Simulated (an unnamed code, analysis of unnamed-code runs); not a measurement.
# Charge state −1 of Zn_Al in Al2ZnS4 (Fd-3m), part 2 of 2

One charge state (−1) of a antisite in Al2ZnS4 (Fd-3m), run in a cell of 56 host atoms with 1 Al taken out and 1 Zn put in.

unnamed code; plane-wave PAW DFT, PBEsol; relaxation and single points of a defect supercell at fixed charge in a uniform background.

So far: The starting structure; Relaxing the atoms, PBEsol.

## Step 3: Single point

Level of this step: plane-wave PAW DFT, PBEsol; single point of a charged defect supercell on the structure relaxed with PBEsol; PAW set soft_1 (unnamed code).

Defect states can disperse in a cell of this size, so the energy is taken again at a 2×2×2 shifted mesh, on the relaxed structure. This run also reports how far each state near the gap is spread.

The sampling is now a 2×2×2 shifted mesh.

Input file qm1.point/input.yaml:

```yaml
crystal:
  checkpoint: "../qm1.relax_smeared.run"
  host: checkpoint
total_charge: -1
basis:
  ecutwfc: 420
  xc_grid: 2
hamiltonian:
  xc: pbesol
  pseudopotentials: { kind: paw, paw: { folder: soft_1 }, xc_functional: pbe }
kpoints:
  mp_grid: { grid: [2, 2, 2], shift: [0.5, 0.5, 0.5] }
scf:
  occupations: { method: fermi_dirac, width: 0.01 }
  max_iter: 60
output:
  forces: true
  eigenvalues: true
  charged_corrections:
    epsilon: 6.54
    static_epsilon: 11.03
    defect_position: [0.625, 0.625, 0.625]
  eigenstates: { localisation: true }
  populations: true
  band_densities: [{ bands: [v1, v1] }, { bands: [c1, c1] }]
  write_density: true
  write_potential: true
  volumetric_format: npy
checkpoint:
  read: "../qm1.relax_smeared.run"
  write: "../qm1.point.run"
  compress: false
  write_wavefunctions: false
  write_every: 100000
```

Command:

```
> dft run input.yaml --threads 4 --pin off --max-ram 7536MiB --backend cpu --events-out ev --progress --plain --runs-dir out
```

Numbers of over 12 decimals in the logs are rounded to 6 here.

Log:

```text
[...]
crystal.checkpoint: the structure is that of <dir>, a `relax` run, at its step 4: its result, under pbesol at a charge of -1 e; 56 atoms read, 0 with a starting moment; crystal.structure_sha256 for this input is
[...]
Crystal: 56 atoms, lattice volume = 992.076 Å³
Basis set: ecut = 420 eV, 19381 PW (Γ), exchange–correlation on 144×144×144 points (8 copies of the dense FFT grid, shifted against one another)
Bands: 229, of which v1, the nominal top of the filled ones, is band 173 counted from 1 (172 counted from 0)
Symmetry: 1 space group operations
[...]
k-points: 4 of 8 (time reversal used)
[...]
Stability of the state it starts from, as read at its close in the unpolarized treatment: not read negative (Ritz values of 1 − χ₀K, real part plus size of imaginary part, from 1.1 to 1.3, by its mixing steps under no symmetry)
[...]
iter 1 solved again at ethr=1.16e-5 eV; its pass at ethr=3.10e-3 eV (dr2=4.02e-2 eV) is discarded
[...]
SCF iter   8: F=-65763.755700 eV  HF=-65763.755700 eV  |F-HF|=4.19e-8  |Δ(HF+E_count)|=   1.58e-7  Δρ=2.60e-6  dr2=4.30e-8  ethr=2.89e-11  ⟨swp⟩=8.0  Hψ=6501  notcnv=0
SCF 1 converged in 8 iterations: F = -65763.755700 eV  dr2 = 4.30e-8
[...]
SCF converged after 8 iterations
Free energy (F): -65763.755700 eV
[...]
Internal energy: -65763.755700 eV  (E = F + TS)
E sigma→0 (E₀):  -65763.755700 eV
Fermi energy:    7.690155 eV
[...]
--- Forces (eV/Å), atoms counted from 1 ---
  atom   1  Al    -0.00184890    -0.00152717     0.00086470
  atom   2  Al     0.00020914    -0.00048684     0.00011591
  [... 1 atom left out ...]
  atom   4  Al     0.00161578     0.00172760    -0.00099135
  [... 1 atom left out ...]
  atom   6  Al    -0.00162001     0.00085562    -0.00203761
  [... 5 atoms left out ...]
  atom  12  Zn    -0.00012270    -0.00034569     0.00096437
  [... 3 atoms left out ...]
  atom  16  Al    -0.00080956     0.00210171     0.00153771
  [... 9 atoms left out ...]
  atom  26  S      0.01589831     0.01803626     0.01758440
  [... 13 atoms left out ...]
  atom  40  S     -0.01578047    -0.01773845    -0.01767412
  [... 3 atoms left out ...]
  atom  44  S     -0.01761914    -0.01606141    -0.01754471
  [... 3 atoms left out ...]
  atom  48  S     -0.01745969    -0.01772052    -0.01553871
  [... 2 atoms left out ...]
  atom  51  S      0.01759568     0.01600093     0.01766327
  [... 4 atoms left out ...]
  atom  56  S      0.01772662     0.01769563     0.01574567
  max |Σ_I F_I| component: 1.92e-6 eV/Å
--- Charged-cell corrections in eV (Makov–Payne, q = -1.000 e, ε = 6.540 of the electrons, 11.030 with the ions) ---
[...]
E_corr1          = +0.313185  (monopole, q²α_M/2εL)
  F Makov-Payne    = n/a  (the rows are of the electrons' constant alone; dft place-levels tells what screens the charge)
[...]
--- Band table (eV) ---
[...]
[... further k-points left out ...]
--- Löwdin populations: 56 sites ---
  site symbol       q [e]
     0     Al      2.5848
     1     Al      2.5743
  [... 1 atom left out ...]
     3     Al      2.5848
  [... 1 atom left out ...]
     5     Al      2.5848
  [... 5 atoms left out ...]
    11     Zn     10.6672
  [... 3 atoms left out ...]
    15     Al      2.5848
  [... 9 atoms left out ...]
    25      S      6.6297
  [... 13 atoms left out ...]
    39      S      6.6298
  [... 3 atoms left out ...]
    43      S      6.6298
  [... 3 atoms left out ...]
    47      S      6.6297
  [... 2 atoms left out ...]
    50      S      6.6297
  [... 4 atoms left out ...]
    55      S      6.6298
  spilling = 0.010292 (of n_electrons = 346.000000)
--- Band densities, each state counted as filled ---
  window                                       electrons  max residual (eV)  cut levels
  bands: [v1, v1]                               2.000000             2.2e-9           1
  bands: [c1, c1]                               2.000000             8.3e-5           0
```

Wall time 73 s (4 threads of Arm Neoverse V2, shared host); peak memory 4 GiB.

Under PBEsol at a 2×2×2 shifted mesh the largest force component on this structure is 0.03 eV/Å.

States next to the filling edge at the first k-point, on the run's own zero (eigenstates.tsv). The participation number counts the atoms that a state is spread over, of 56; bands count from 0.

```tsv
spin	band	energy (eV)	occupation	participation	largest share on	share
both	167	5.949	2.00	29.3	S32	0.09
both	168	5.978	2.00	35.7	S30	0.04
both	169	6.138	2.00	35.4	S30	0.05
both	170	6.138	2.00	35.4	S26	0.05
both	171	6.360	2.00	13.2	S44	0.16
both	172	6.360	2.00	13.2	S48	0.15
both	173	8.976	0.00	41.8	Al9	0.05
both	174	9.200	0.00	42.1	Al5	0.05
both	175	9.200	0.00	42.1	Al2	0.05
both	176	9.814	0.00	48.2	Zn21	0.04
both	177	9.893	0.00	37.8	Zn17	0.06
```

Under PBEsol at the first k-point of a 2×2×2 shifted mesh, the highest filled state is spread over 13 of 56 atoms, and the lowest empty one, 2.62 eV above it, is spread over 42 of 56 atoms.

Löwdin populations of the atoms near the centre, and their excess over far atoms of the same element, which can also hold differences between inequivalent host sites (the log counts sites from 0):

```tsv
atom	distance from the centre (Å)	electrons	excess
Zn12	0.00	10.667	-0.031
S44	2.46	6.630	0.181
S26	2.47	6.630	0.181
S56	2.47	6.630	0.181
S48	2.47	6.630	0.181
S40	2.47	6.630	0.181
S51	2.47	6.630	0.181
Al6	3.51	2.585	0.009
```

Smooth density of the highest filled band in the ac plane at fractional y = 0.625, through the centre, with atoms of Al and Zn and S within 0.45 Å of it.

Values in Å⁻³, 13 rows by 16 columns, each cell a mean:
```
0.00 0.00 0.01 0.01 0.00 0.00 0.00 0.00 0.00 0.02 0.05 0.02 0.00 0.00 0.00 0.00
0.01 0.01 0.01 0.01 0.00 0.00 0.00 0.00 0.00 0.02 0.02 0.01 0.00 0.00 0.00 0.00
0.00 0.01 0.00 0.00 0.00 0.00 0.00 0.00 0.01 0.05 0.06 0.01 0.00 0.00 0.00 0.00
0.00 0.00 0.00 0.00 0.00 0.00 0.01 0.01 0.00 0.01 0.01 0.00 0.01 0.01 0.01 0.02
0.01 0.00 0.00 0.00 0.02 0.03 0.04 0.06 0.01 0.09 0.18 0.01 0.04 0.06 0.03 0.04
0.00 0.00 0.00 0.00 0.02 0.03 0.02 0.03 0.00 0.02 0.05 0.00 0.02 0.04 0.01 0.01
0.00 0.00 0.00 0.00 0.00 0.01 0.00 0.00 0.00 0.02 0.03 0.01 0.00 0.00 0.00 0.00
0.00 0.00 0.01 0.01 0.00 0.00 0.00 0.00 0.00 0.04 0.06 0.02 0.00 0.00 0.00 0.00
0.00 0.01 0.01 0.01 0.00 0.00 0.00 0.00 0.01 0.04 0.02 0.00 0.00 0.00 0.00 0.00
0.00 0.01 0.00 0.00 0.00 0.00 0.00 0.00 0.01 0.02 0.02 0.00 0.00 0.00 0.00 0.00
0.00 0.00 0.00 0.00 0.00 0.01 0.01 0.00 0.00 0.00 0.00 0.00 0.00 0.00 0.01 0.01
0.00 0.00 0.00 0.00 0.01 0.01 0.01 0.00 0.00 0.00 0.00 0.00 0.00 0.01 0.01 0.01
0.00 0.00 0.00 0.00 0.00 0.01 0.00 0.00 0.00 0.00 0.01 0.00 0.00 0.01 0.01 0.00
```
Columns run along a (10.0 Å), rows up along c (10.0 Å). Atoms in or near the plane, at fractional coordinates: Al at (0.38, 0.38), Al at (0.87, 0.87), Al at (0.13, 0.13), Zn at (0.63, 0.63), S at (0.38, 0.61), S at (0.89, 0.12), S at (0.36, 0.13), S at (0.87, 0.64), S at (0.13, 0.36), S at (0.64, 0.87), S at (0.12, 0.89), S at (0.61, 0.38).

Smooth density of the lowest empty band in the ac plane at fractional y = 0.625, through the centre, with atoms of Al and Zn and S within 0.45 Å of it.

Ten steps, logarithmic in the rise over the least value, from '0' (0.05 × 1e-2 Å⁻³) to '9' (1.01 × 1e-2 Å⁻³), each cell a mean:
```
3222444455666665456532467776
4124776556666665567634667787
5355787666666666765525665677
4577666666665556764225776676
3578655666655434543125777665
2466666666654201344433565542
3456666655665114666653111333
5556666545776246666664234675
5566665566665356699664344676
5666655567543356687664467655
6666654455420146666642367645
6666653212333334565410356656
6566764246676531233222355666
6557874466677640346654556666
6776664676567632447765566666
6786433677666624666666666666
5665202578776414775456666655
3334443456654224555566666654
3466776423344444556666556764
4666787412477655566666557874
5765677434578766666666776663
6776676457766666666656786432
5777765357765566665545665302
4566543356666666555432344443
```
Columns run along a (10.0 Å), rows up along c (10.0 Å). Atoms in or near the plane, at fractional coordinates: Al at (0.38, 0.38), Al at (0.87, 0.87), Al at (0.13, 0.13), Zn at (0.63, 0.63), S at (0.38, 0.61), S at (0.89, 0.12), S at (0.36, 0.13), S at (0.87, 0.64), S at (0.13, 0.36), S at (0.64, 0.87), S at (0.12, 0.89), S at (0.61, 0.38).

Electrostatic potential energy in the ac plane at fractional y = 0.625, through the centre, with atoms of Al and Zn and S within 0.45 Å of it. With pseudopotentials it is smooth inside the atoms' cores, unlike the true potential.

Ten even steps from '_' (-37 eV) to '@' (11 eV), each cell a mean:
```
@@%%**++**%%@@@@@@@@@@@@@@@@@@@@%%####%%@@@@%%######%%@@
%%++..__..++%%@@@@@@@@@@@@@@@@%%++....==%%%%##++******%%
%%--__::__--%%@@@@@@@@@@@@@@@@##........**%%**##@@@@**##
%%++..__..++%%@@@@@@@@@@@@@@@@##::____..**%%****%%%%++##
@@%%**++**%%@@@@@@@@@@@@@@@@@@@@**==--**%%@@##******##%%
@@@@@@@@@@@@@@@@@@@@@@@@@@@@@@@@@@%%%%@@@@@@@@%%##%%%%@@
@@@@@@@@@@@@@@@@@@%%%%%%@@@@@@@@%%**##%%@@@@%%##++**%%@@
@@@@@@@@@@@@@@@@%%++::--**%%@@##::__..==%%%%**..__..==%%
@@@@@@@@@@@@@@@@**....__::##%%==______..##%%++__::__::%%
@@@@@@@@@@@@@@@@**__..__::##%%++______::##%%##..__..==%%
@@@@@@@@@@@@@@@@%%++::::**%%@@%%++----##@@@@@@##++**%%@@
@@@@@@@@@@@@@@@@@@%%##%%%%@@@@@@%%%%%%@@@@@@@@@@@@@@@@@@
@@@@%%%%%%@@@@@@%%##**##%%@@@@%%######@@@@@@@@@@@@@@@@@@
@@%%++::::++%%%%##++******##%%**::__::**@@@@@@@@@@@@@@@@
@@##..__....**%%**##@@@@**##%%--__::__==%%@@@@@@@@@@@@@@
@@##........**%%****%%%%**##%%++..____++%%@@@@@@@@@@@@@@
@@%%++::::++%%%%%%******##%%@@%%++==++%%@@@@@@@@@@@@@@@@
@@@@%%####%%@@@@@@%%%%%%%%@@@@@@@@@@@@@@@@@@@@@@@@@@@@@@
@@%%##**##%%@@@@%%**++**%%@@@@@@@@@@@@@@@@@@@@%%%%%%%%@@
%%##********%%%%++..__..++@@@@@@@@@@@@@@@@@@%%++::::++%%
%%**##@@@@**####--__::__--%%@@@@@@@@@@@@@@@@##........**
%%****%%%%++##%%++..__..++%%@@@@@@@@@@@@@@@@##..__....**
%%##**++++##%%@@%%**++**%%@@@@@@@@@@@@@@@@@@%%**::::++%%
@@@@%%%%%%%%@@@@@@@@@@@@@@@@@@@@@@@@@@@@@@@@@@%%%%%%%%@@
```
Columns run along a (10.0 Å; values clipped at the 3rd and 97th percentile), rows up along c (10.0 Å). Atoms in or near the plane, at fractional coordinates: Al at (0.38, 0.38), Al at (0.87, 0.87), Al at (0.13, 0.13), Zn at (0.63, 0.63), S at (0.38, 0.61), S at (0.89, 0.12), S at (0.36, 0.13), S at (0.87, 0.64), S at (0.13, 0.36), S at (0.64, 0.87), S at (0.12, 0.89), S at (0.61, 0.38).

From the caveats of place-levels on the PBEsol run of this state at a 2×2×2 shifted mesh, each cut to its opening words:

- charge −1: it parts from the run at its places by a charge that spreads by about 2.2 Å along one vector (1.7 Å or more is wide), by its potential at epsilon 6.54, taken [...]

## Step 4: Summary of results

- charge: −1
- total moment: none, the run has no spin polarisation
- energy gained in the first finished relaxation of this state as set up: 0.75 eV, from the randomly displaced start
- largest displacement from the ideal sites: 0.07 Å
- neighbours of Zn12: S 2.47, S 2.47, S 2.47, S 2.47, S 2.47, S 2.47 Å
- move of Zn12 off its site: 0.00 Å
- highest filled state at the first k-point: spread over 13 of 56 atoms
- lowest empty state at the first k-point: 2.62 eV above it, spread over 42 of 56 atoms

In words: At charge −1 the cell relaxes by 0.75 eV from its start (a figure that depends in part on that start) in its first finished relaxation; after the last one (PBEsol) atoms stand up to 0.07 Å from the ideal sites; at the first k-point the highest filled state is spread over 13 of 56 atoms and the lowest empty one lies 2.62 eV above it. place-levels (PBEsol) holds charge −1 at 0 μB, and puts (0/−1) at 0.33 eV above the valence top, with a gap of 2.37 eV. The energy fell by 0.752 eV from the randomly displaced start; against the sites as typed, S56 ends farthest off, by 0.07 Å, once the mean shift is taken out. Against a neutral run at the same places, place-levels reads the difference in charge as wide (2.22 Å where it is widest against the cell, wide from 1.73 Å); the carrier so read can be that of either run. Keep in mind: PBEsol makes the gap too small and tends to spread out bound carriers.

[Logs are printed without paths, hosts, clocks, repeated set-up lines and the standing remarks that a program may print on its own settings, such as how far it seeks lower states.]

[Hosts, paths, dates, database ids (printed as entryN), source tags and the programs' standing remarks are cut or masked in the printed files.]

[A defect's name tells the site on which it was built; relaxed atoms can leave that site.]

[For some hosts the program warned that the k-mesh of the response run may be too coarse for force constants and the static dielectric constant; such warnings are not shown here.]
